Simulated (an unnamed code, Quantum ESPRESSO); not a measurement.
System: NaI, space group Fm-3m.

```
Na I
1.0
    -3.13115    0.00000    3.13115
     0.00000    3.13115    3.13115
    -3.13115    3.13115    0.00000
Na I
1 1
Cartesian
  0.0000 0.0000 0.0000
  -3.1311 3.1311 3.1311
```

Method: DFT LDA, scalar-relativistic, plane waves, PseudoDojo norm-conserving pseudopotentials (Quantum ESPRESSO 8.0 development, patched). Run with cutoff 88 Ry, 8×8×8 k-mesh, fixed occupations, response threshold 1.00e-18, field response on, Raman on, q point (0, 0, 0).

Question: Predict the Born charge (rows field, columns displacement), before the sum rule.

Neutrality makes the Born charges add up to zero. The most electronegative element, I, alone carries negative charge. Mean Born charge (rows field, columns displacement), before the sum rule: Na1 1.17, I2 -1.17 e.

Born charge (rows field, columns displacement), before the sum rule (e), principal values of the symmetric part by kind of site:

```tsv
atom	atoms with these values	low	middle	high	mean
Na1	1	1.17	1.17	1.17	1.17
I2	1	-1.17	-1.17	-1.17	-1.17
```

In full for Na1:

```
1.17 0.00 0.00
0.00 1.17 0.00
0.00 0.00 1.17
```

Measured cost of this study's runs, whether or not they are used above (LDA, NaI, 2 atoms, k-mesh 8×8×8, cutoff 88 Ry), all on 4 MPI ranks of Intel Xeon 6975P-C (Granite Rapids), shared host:

| program | run | wall time |
| --- | --- | --- |
| Quantum ESPRESSO's pw.x | SCF | 6.7 s |
| Quantum ESPRESSO's ph.x | phonons by linear response | 4.9 min |

Each time is that of one step. Some steps read the files of earlier runs, which need not all be listed here.

[Host names and launcher messages were left out of these logs when they were recorded.]

[Logs are printed without paths, hosts, clocks, repeated set-up lines and the standing remarks that a program may print on its own settings, such as how far it seeks lower states.]

[Hosts, paths, dates, database ids (printed as entryN), source tags and the programs' standing remarks are cut or masked in the printed files.]
